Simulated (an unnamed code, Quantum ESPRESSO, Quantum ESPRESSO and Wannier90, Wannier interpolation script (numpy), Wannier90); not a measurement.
# NaBi: spin Hall conductivity from Wannier functions

How well does NaBi turn a charge current into a spin current?

Method: PBE, plane waves, spinors with spin–orbit coupling; Wannier interpolation, in Quantum ESPRESSO and Wannier90.

**1. The structure**

It takes space group P4/mmm (No. 123, tetragonal). The conventional cell has a = 3.405 Å, b = 3.405 Å, c = 4.867 Å, α = 90.00°, β = 90.00°, γ = 90.00°. Nearest to Na lie 4 Na at 3.41 Å and 8 Bi at 3.42 Å. Nearest to Bi lie 4 Bi at 3.41 Å and 8 Na at 3.42 Å. Farther neighbours are not listed.

The cell is taken from the Materials Project. The cell comes from a database of computed structures and need not be a phase that has been made.

**2. The state with spin–orbit coupling**

A spin Hall current needs spin–orbit coupling here, so the states are spinors from the start. The run fixes the density and the energy scale for the windows of the Wannier step.

scf.in

```
&control
  calculation = 'scf', prefix = 'w', outdir = './tmp', pseudo_dir = './pseudo'
/
&system
  ibrav = 0, nat = 2, ntyp = 2
  ecutwfc = 75
  occupations = 'smearing', smearing = 'gauss', degauss = 0.009996
  nbnd = 37
  noncolin = .true., lspinorb = .true.
/
&electrons
  conv_thr = 1e-09, mixing_beta = 0.4, mixing_mode = 'local-TF', electron_maxstep = 100
/
CELL_PARAMETERS angstrom
 3.40520362 0.00000000 0.00000000
 0.00000000 3.40520362 0.00000000
 0.00000000 0.00000000 4.86713862
ATOMIC_SPECIES
 Na 1.0 Na.upf
 Bi 1.0 Bi.upf
ATOMIC_POSITIONS crystal
 Na 0.50000000 0.50000000 0.50000000
 Bi 0.00000000 0.00000000 0.00000000
K_POINTS automatic
 6 6 5 0 0 0
```

Command:

```
> OMP_NUM_THREADS=1 mpirun -n 2 pw.x -nk 2 -in scf.in > scf.out
```

Log:

```text
[excerpt: banner, timings and solver notes left out]
Program PWSCF v.7.5 starts
     bravais-lattice index     =            0
     lattice parameter (alat)  =       6.4349  a.u.
     unit-cell volume          =     380.8522 (a.u.)^3
     number of atoms/cell      =            2
     number of atomic types    =            2
     number of electrons       =        24.00
     number of Kohn-Sham states=           37
     kinetic-energy cutoff     =      75.0000  Ry
     charge density cutoff     =     300.0000  Ry
     scf convergence threshold =      1.0E-09
     mixing beta               =       0.4000
     number of iterations used =            8  local-TF  mixing
     Exchange-correlation= PBE
                           (   1   4   3   4   0   0   0)
     Non magnetic calculation with spin-orbit
     celldm(1)=   6.434902  celldm(2)=   0.000000  celldm(3)=   0.000000
     celldm(4)=   0.000000  celldm(5)=   0.000000  celldm(6)=   0.000000
     crystal axes: (cart. coord. in units of alat)
               a(1) = (   1.000000   0.000000   0.000000 )
               a(2) = (   0.000000   1.000000   0.000000 )
               a(3) = (   0.000000   0.000000   1.429324 )
     reciprocal axes: (cart. coord. in units 2 pi/alat)
               b(1) = (  1.000000  0.000000  0.000000 )
               b(2) = (  0.000000  1.000000  0.000000 )
               b(3) = (  0.000000  0.000000  0.699632 )
     PseudoPot. # 1 for Na read from file:
     ./pseudo/Na.upf
     Pseudo is Norm-conserving, Zval =  9.0
     Generated using ONCVPSP code by D. R. Hamann
     PseudoPot. # 2 for Bi read from file:
     ./pseudo/Bi.upf
     Pseudo is Norm-conserving + core correction, Zval = 15.0
     Generated using ONCVPSP code by D. R. Hamann
     atomic species   valence    mass     pseudopotential
     Na                9.00     1.00000     Na( 1.00)
     Bi               15.00     1.00000     Bi( 1.00)
     16 Sym. Ops., with inversion, found
   Cartesian axes
     site n.     atom                  positions (alat units)
         1        Na     tau(   1) = (   0.5000000   0.5000000   0.7146619  )
         2        Bi     tau(   2) = (   0.0000000   0.0000000   0.0000000  )
     number of k points=    30  Gaussian smearing, width (Ry)=  0.0100
                       cart. coord. in units 2pi/alat
        k(    1) = (   0.0000000   0.0000000   0.0000000), wk =   0.0055556
        k(    2) = (   0.0000000   0.0000000   0.1399263), wk =   0.0111111
[... cut ...]
   -16.1283 -16.1283 -16.0834 -16.0834 -13.1790 -13.1790 -13.1014 -13.1014
   -13.0731 -13.0731  -1.2226  -1.2226   4.5457   4.5457   6.6856   6.6856
     7.4882   7.4882  10.5844  10.5844  12.0471  12.0471  12.8149  12.8149
    15.1503  15.1503  16.9130  16.9130  19.0360
          k =-0.5000-0.5000 0.0000 (  4168 PWs)   bands (ev):
   -44.8485 -44.8485 -16.9181 -16.9181 -16.7536 -16.7536 -16.7185 -16.7185
   -16.1257 -16.1257 -16.0863 -16.0863 -13.1894 -13.1894 -13.0779 -13.0779
   -13.0748 -13.0748  -0.8197  -0.8197   4.4756   4.4756   5.8405   5.8405
     9.4522   9.4522  10.2954  10.2954  13.4906  13.4906  14.0746  14.0746
    14.3183  14.3185  14.5013  14.5013  14.6002
          k =-0.5000-0.5000 0.1399 (  4176 PWs)   bands (ev):
   -44.8485 -44.8485 -16.9185 -16.9185 -16.7548 -16.7548 -16.7202 -16.7202
   -16.1244 -16.1244 -16.0848 -16.0848 -13.1890 -13.1890 -13.0778 -13.0778
   -13.0737 -13.0737  -0.7775  -0.7775   4.5171   4.5171   5.9278   5.9278
     8.7113   8.7113  10.4731  10.4731  12.4714  12.4714  12.5947  12.5947
    14.7756  14.7756  14.9644  14.9644  16.7154
          k =-0.5000-0.5000 0.2799 (  4212 PWs)   bands (ev):
   -44.8485 -44.8485 -16.9192 -16.9192 -16.7567 -16.7567 -16.7230 -16.7230
   -16.1222 -16.1222 -16.0824 -16.0824 -13.1884 -13.1884 -13.0776 -13.0776
   -13.0718 -13.0718  -0.7063  -0.7063   4.5817   4.5817   6.0842   6.0842
     7.9220   7.9220  10.8524  10.8524  11.4776  11.4776  11.5362  11.5362
    13.6866  13.6866  17.7309  17.7309  19.4814
     the Fermi energy is     7.8709 ev
!    total energy              =    -255.26732940 Ry
     estimated scf accuracy    <          6.2E-10 Ry
     smearing contrib. (-TS)   =      -0.00104473 Ry
     internal energy E=F+TS    =    -255.26628467 Ry
     The total energy is F=E-TS. E is the sum of the following terms:
     one-electron contribution =    -118.50592708 Ry
     hartree contribution      =      69.10447352 Ry
     xc contribution           =     -56.87611497 Ry
     ewald contribution        =    -148.98871615 Ry
     convergence has been achieved in   9 iterations
     XML data file, charge density, pseudopotentials, collected wavefunctions
     Called by init_run:
     Called by electrons:
     Called by c_bands:
     Called by *egterg:
     Called by h_psi:
                                        0.00s GPU  (     654 calls)
     General routines
     Parallel routines
=------------------------------------------------------------------------------=
   JOB DONE.
=------------------------------------------------------------------------------=
=------------------------------------------------------------------------------=
   JOB DONE.
=------------------------------------------------------------------------------=
```

Run time: 51 s. Hardware: 2 MPI ranks of Arm Neoverse V2, shared host.

This step gave:

- Fermi energy: 7.871 eV

The run, held to time reversal, converged; its Fermi energy lies at 7.87 eV on this program's zero.

**3. Reference path**

A path that lies mostly off the mesh serves as the test of the interpolation.

bands.in

```
&control
  calculation = 'bands', prefix = 'w', outdir = './tmp', pseudo_dir = './pseudo', verbosity = 'low'
/
&system
  ibrav = 0, nat = 2, ntyp = 2
  ecutwfc = 75
  occupations = 'smearing', smearing = 'gauss', degauss = 0.009996
  nbnd = 37
  noncolin = .true., lspinorb = .true.
/
&electrons
  conv_thr = 1e-09, mixing_beta = 0.4, mixing_mode = 'local-TF', electron_maxstep = 100, diago_full_acc = .true.
/
CELL_PARAMETERS angstrom
 3.40520362 0.00000000 0.00000000
 0.00000000 3.40520362 0.00000000
 0.00000000 0.00000000 4.86713862
ATOMIC_SPECIES
 Na 1.0 Na.upf
 Bi 1.0 Bi.upf
ATOMIC_POSITIONS crystal
 Na 0.50000000 0.50000000 0.50000000
 Bi 0.00000000 0.00000000 0.00000000
K_POINTS crystal_b
6
 0.00000000 0.00000000 0.00000000 10
 0.00000000 0.50000000 0.00000000 10
 0.50000000 0.50000000 0.00000000 10
 0.00000000 0.00000000 0.00000000 10
 0.00000000 0.00000000 0.50000000 10
 0.00000000 0.50000000 0.50000000 10
```

Command:

```
> OMP_NUM_THREADS=1 mpirun -n 2 pw.x -nk 2 -in bands.in > bands.out
```

Log:

```text
[excerpt: banner, timings and solver notes left out]
[banner, memory and clock lines left out]
     bravais-lattice index     =            0
     lattice parameter (alat)  =       6.4349  a.u.
     unit-cell volume          =     380.8522 (a.u.)^3
     number of atoms/cell      =            2
     number of atomic types    =            2
     number of electrons       =        24.00
     number of Kohn-Sham states=           37
     kinetic-energy cutoff     =      75.0000  Ry
     charge density cutoff     =     300.0000  Ry
     Exchange-correlation= PBE
[...]
18.0952  18.0952  18.6624  18.6624  19.0554
          k = 0.0000 0.5000 0.3498 (  4160 PWs)   bands (ev):
   -44.8506 -44.8506 -16.9077 -16.9077 -16.7396 -16.7396 -16.7086 -16.7086
   -16.1531 -16.1531 -16.0845 -16.0845 -13.2005 -13.2005 -13.1269 -13.1269
   -13.0690 -13.0690  -2.2193  -2.2193   3.6901   3.6901   5.7760   5.7760
     9.1401   9.1401  12.3713  12.3713  16.3192  16.3192  17.1941  17.1941
    17.7710  17.7710  18.9787  18.9787  19.2298
     XML data file, pseudopotentials, collected wavefunctions
                                        0.00s GPU  (    1065 calls)
                                        0.00s GPU  (    1065 calls)
```

The job ended after 66 s (2 MPI ranks; 2.2 min of CPU time).

**4. States on the Wannier mesh**

This interface needs every point of a uniform mesh, without symmetry, and many empty states for the outer window.

nscf.in

```
&control
  calculation = 'nscf', prefix = 'w', outdir = './tmp', pseudo_dir = './pseudo', verbosity = 'low'
/
&system
  ibrav = 0, nat = 2, ntyp = 2
  ecutwfc = 75
  occupations = 'smearing', smearing = 'gauss', degauss = 0.009996
  nbnd = 52
  noncolin = .true., lspinorb = .true.
  nosym = .true., noinv = .true.
/
&electrons
  conv_thr = 1e-09, mixing_beta = 0.4, mixing_mode = 'local-TF', electron_maxstep = 100, diago_full_acc = .true.
/
CELL_PARAMETERS angstrom
 3.40520362 0.00000000 0.00000000
 0.00000000 3.40520362 0.00000000
 0.00000000 0.00000000 4.86713862
ATOMIC_SPECIES
 Na 1.0 Na.upf
 Bi 1.0 Bi.upf
ATOMIC_POSITIONS crystal
 Na 0.50000000 0.50000000 0.50000000
 Bi 0.00000000 0.00000000 0.00000000
K_POINTS crystal
48
 0.0000000000 0.0000000000 0.0000000000 0.02083333
 0.0000000000 0.0000000000 0.3333333333 0.02083333
 0.0000000000 0.0000000000 0.6666666667 0.02083333
 ... (the rest of the uniform mesh)
```

Command:

```
> OMP_NUM_THREADS=1 mpirun -n 2 pw.x -nk 2 -in nscf.in > nscf.out
```

Log:

```text
[excerpt: banner, timings and solver notes left out]
[banner, memory and clock lines left out]
     bravais-lattice index     =            0
     lattice parameter (alat)  =       6.4349  a.u.
     unit-cell volume          =     380.8522 (a.u.)^3
     number of atoms/cell      =            2
     number of atomic types    =            2
     number of electrons       =        24.00
     number of Kohn-Sham states=           52
     kinetic-energy cutoff     =      75.0000  Ry
     charge density cutoff     =     300.0000  Ry
[...]
-13.0967 -13.0967  -2.5559  -2.5559   5.1549   5.1549   6.8357   6.8357
     7.7708   7.7708  12.6549  12.6549  13.0993  13.0993  14.1283  14.1283
    15.7028  15.7028  19.2949  19.2949  19.5732  19.5732  20.1393  20.1393
    21.6069  21.6069  21.7931  21.7931  22.2862  22.2862  24.7786  24.7786
    25.4002  25.4002  26.0942  26.0942
     the Fermi energy is     7.6978 ev
     (compare with:     7.8709 eV, computed in scf)
     XML data file, pseudopotentials, collected wavefunctions
                                        0.00s GPU  (    1125 calls)
                                        0.00s GPU  (    1125 calls)
```

Run time: 99 s. Hardware: 2 MPI ranks; 3.3 min of CPU time.

**5. Overlaps, projections and spin matrices**

Overlaps between neighbouring points give spreads and the position operator; the spin matrices serve the spin current.

pw2wan.in

```
&inputpp
  outdir = './tmp', prefix = 'w', seedname = 'w'
  write_mmn = .true., write_amn = .true., write_spn = .true., spn_formatted = .true.
/
```

Command:

```
> OMP_NUM_THREADS=1 mpirun -n 2 pw2wannier90.x -in pw2wan.in > pw2wannier90.out
```

Log:

```text
[excerpt: banner, timings and solver notes left out]
[banner, memory and clock lines left out]
     Reading nscf_save data
     ./tmp/w.save/
     IMPORTANT: XC functional enforced from input :
     Exchange-correlation= PBE
                           (   1   4   3   4   0   0   0)
     Any further DFT definition will be discarded
     Please, verify this is what you really want
     Reading collected, re-writing distributed wavefunctions
      Spin CASE ( non-collinear )
  Wannier mode is: standalone
  -----------------
  *** Reading nnkp
  -----------------
[...]
0.500000    0.500000    0.714662  1  1  1    1.000000
[... cut ...]
  *** Compute  A projections
  Number of local k points =       48
  AMN calculated
  ---------------
  *** Compute  M
  ---------------
  Number of local k points =       48
  MMN calculated
  ------------------
  *** Compute  Spin
  ------------------
  Number of local k points =       48
  SPIN calculated
  *** Orbital terms are not computed
  *** SHC terms are not computed
  ----------------
  *** Write bands
  ----------------
  *** Plot info is not printed
  *** Parity info is not printed
  ------------
  *** Stop pp
  ------------
     Internal routines:
     Internal routines:
```

Elapsed: 19 s, on 2 MPI ranks; 38 s of CPU time.

**6. Wannier90**

The subspace is chosen for smoothness across the zone with the frozen states kept; with no localisation steps the functions are the projections of the trial orbitals on that subspace.

w.win

```
num_wann = 16
num_bands = 34
exclude_bands = 1-18
dis_win_max = 25.16
dis_froz_max = 10.87
dis_num_iter = 40
dis_conv_tol = 1e-7
dis_mix_ratio = 0.8
num_iter = 0
conv_tol = 1e-6
conv_window = 4
num_print_cycles = 50
guiding_centres = true
spinors = true
spn_formatted = true
write_u_matrices = true
begin projections
f=0.500000,0.500000,0.500000:s;p
f=0.000000,0.000000,0.000000:s;p
end projections
begin unit_cell_cart
ang
 3.40520362 0.00000000 0.00000000
 0.00000000 3.40520362 0.00000000
 0.00000000 0.00000000 4.86713862
end unit_cell_cart
begin atoms_frac
Na 0.50000000 0.50000000 0.50000000
Bi 0.00000000 0.00000000 0.00000000
end atoms_frac
mp_grid = 4 4 3
begin kpoints
 0.0000000000 0.0000000000 0.0000000000
 0.0000000000 0.0000000000 0.3333333333
 0.0000000000 0.0000000000 0.6666666667
 ... (the rest of the uniform mesh)
end kpoints
```

Command:

```
> OMP_NUM_THREADS=1 mpirun -n 2 wannier90.x w > wannier90.out
```

Log:

```text
[excerpt: banners, tables of k-points and intermediate centres left out]
                                    SYSTEM
                                    ------
                              Lattice Vectors (Ang)
                    a_1     3.405204   0.000000   0.000000
                    a_2     0.000000   3.405204   0.000000
                    a_3     0.000000   0.000000   4.867139
                   Unit Cell Volume:      56.43648  (Ang^3)
                        Reciprocal-Space Vectors (Ang^-1)
                    b_1     1.845172   0.000000   0.000000
                    b_2     0.000000   1.845172   0.000000
                    b_3     0.000000   0.000000   1.290940
 *----------------------------------------------------------------------------*
 |   Site       Fractional Coordinate          Cartesian Coordinate (Ang)     |
 +----------------------------------------------------------------------------+
 | na   1   0.50000   0.50000   0.50000   |    1.70260   1.70260   2.43357    |
 | bi   1   0.00000   0.00000   0.00000   |    0.00000   0.00000   0.00000    |
 *----------------------------------------------------------------------------*
                                ------------
                                K-POINT GRID
[... cut ...]
 Initial State
      0     0.452E+02     0.0000000000       45.2473038831       0.21  <-- CONV
 Final State
  WF centre and spread    1  (  1.702602,  1.702602,  2.433569 )     3.32646486
  WF centre and spread    2  (  1.702602,  1.702602,  2.433569 )     3.32646486
  WF centre and spread    3  (  1.702602,  1.702602,  2.433570 )     3.57326094
  WF centre and spread    4  (  1.702602,  1.702602,  2.433569 )     3.57326093
  WF centre and spread    5  (  1.702602,  1.702602,  2.433569 )     3.61360265
  WF centre and spread    6  (  1.702602,  1.702602,  2.433570 )     3.61360265
  WF centre and spread    7  (  1.702602,  1.702602,  2.433569 )     3.61360265
  WF centre and spread    8  (  1.702602,  1.702601,  2.433569 )     3.61360265
  WF centre and spread    9  (  0.000000,  0.000000,  0.000000 )     1.47665834
  WF centre and spread   10  (  0.000000, -0.000000, -0.000000 )     1.47665834
  WF centre and spread   11  ( -0.000000, -0.000000, -0.000000 )     2.48095040
  WF centre and spread   12  ( -0.000000,  0.000000,  0.000000 )     2.48095040
  WF centre and spread   13  ( -0.000000, -0.000000,  0.000000 )     2.26955605
  WF centre and spread   14  ( -0.000000,  0.000000,  0.000000 )     2.26955605
  WF centre and spread   15  ( -0.000000, -0.000000, -0.000000 )     2.26955605
  WF centre and spread   16  ( -0.000000,  0.000000, -0.000000 )     2.26955605
  Sum of centres and spreads ( 13.620815, 13.620814, 19.468554 )    45.24730387
         Spreads (Ang^2)       Omega I      =    28.416732502
        ================       Omega D      =     0.006937390
                               Omega OD     =    16.823633991
    Final Spread (Ang^2)       Omega Total  =    45.247303883
 Writing checkpoint file w.chk... done
 *---------------------------------------------------------------------------*
 |                               PLOTTING                                    |
 *---------------------------------------------------------------------------*
 *===========================================================================*
 *===========================================================================*
 All done: wannier90 exiting
```

Wannier90's subspace iteration was stopped at its cap, which is common practice; the check of the interpolation is the first test of the model.

This step gave:

| Quantity | Value |
| --- | --- |
| gauge-invariant spread | 28.42 Å² |
| diagonal spread | 0.006937 Å² |
| off-diagonal spread | 16.82 Å² |
| total spread | 45.25 Å² |

[end of part 1 of 2]

[Logs and program files are shortened in this print: banners, set-up blocks, solver, clock and traceback lines can be left out without a mark of their own.]

[Logs are printed without paths, hosts, clocks, repeated set-up lines and the standing remarks that a program may print on its own settings, such as how far it seeks lower states.]

[Hosts, paths, dates, database ids (printed as entryN), source tags and the programs' standing remarks are cut or masked in the printed files.]

[Where a cell is said to come from a database of computed structures, the database is the Materials Project.]

[Lattice constants of own cells that a recipe calls measured were typed without a cited source.]
